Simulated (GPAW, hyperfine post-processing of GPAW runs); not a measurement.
# VF4: isotropic lines and sites in a paramagnetic 19F spectrum

Calculated values: DFT, revPBE+U, plane-wave PAW, GPAW setups, collinear spin, scalar-relativistic (GPAW), contact and point-dipole shifts scaled to 330 K with Θ = 0 K (a pure Curie law); spin-only moments, above the ordering temperature.

```cif
data_structure
_symmetry_space_group_name_H-M 'P 1'
_symmetry_Int_Tables_number 1
_cell_length_a 4.5656
_cell_length_b 9.0976
_cell_length_c 3.0351
_cell_angle_alpha 90.000
_cell_angle_beta 90.000
_cell_angle_gamma 90.000
_cell_volume 126.07
loop_
_atom_site_label
_atom_site_type_symbol
_atom_site_fract_x
_atom_site_fract_y
_atom_site_fract_z
_atom_site_occupancy
V1 V 0.50000 0.50000 0.00000 1
V2 V 0.00000 0.00000 0.00000 1
F3 F 0.23812 0.64378 0.00000 1
F4 F 0.73812 0.85622 0.00000 1
F5 F 0.29466 0.40824 0.50000 1
F6 F 0.20534 0.90824 0.50000 1
F7 F 0.79466 0.09176 0.50000 1
F8 F 0.70534 0.59176 0.50000 1
F9 F 0.26188 0.14378 0.00000 1
F10 F 0.76188 0.35622 0.00000 1
```

19F MAS at 11.7 T (468.9 MHz), 62.5 kHz, 330 K; contact and dipolar shift alone, no orbital or quadrupolar part; lines under 1.5 % of the strongest are left out. NMR lines, with heights relative to the strongest:

```csv
position (ppm),intensity
-161.8,3.5
-28.5,20
78.7,5.3
104.8,76
211.9,18
238.1,74
345.2,43
371.4,40
478.5,45
504.7,8.8
611.8,61
638.0,42
745.1,100
771.3,26
878.4,37
904.6,19
1011.7,10
1037.8,7.2
1145.0,1.9
1171.1,2.4
```

Q: Find the isotropic shifts among the lines and assign them to the F sites.

Sidebands are spaced by 133 ppm (the spinning rate over the resonance of 468.9 MHz). An isotropic line need not be the tallest: it is the area-weighted centre of its own family of sidebands, and the one that stays put when the rate is changed. Isotropic shifts: 371 ppm for atom 3 and the 3 atoms equivalent to it (bonded to 1 V at 1.77 Å), reduced anisotropy 678 ppm; 612 ppm for atom 5 and the 3 atoms equivalent to it (bonded to 2 V at 1.97 Å), reduced anisotropy -469 ppm. The families' total areas stand as 1:1; where areas are equal the match rests on the calculation.

Cost of the run (GPAW, SCF, revPBE+U, spin-polarised, VF4, 10 atoms, k-mesh 4×2×6, cutoff 500 eV): 53 s of wall time on 4 MPI ranks of Arm Neoverse V2, shared host.

[Logs are printed without paths, hosts, clocks, repeated set-up lines and the standing remarks that a program may print on its own settings, such as how far it seeks lower states.]

[Hosts, paths, dates, database ids (printed as entryN), source tags and the programs' standing remarks are cut or masked in the printed files.]
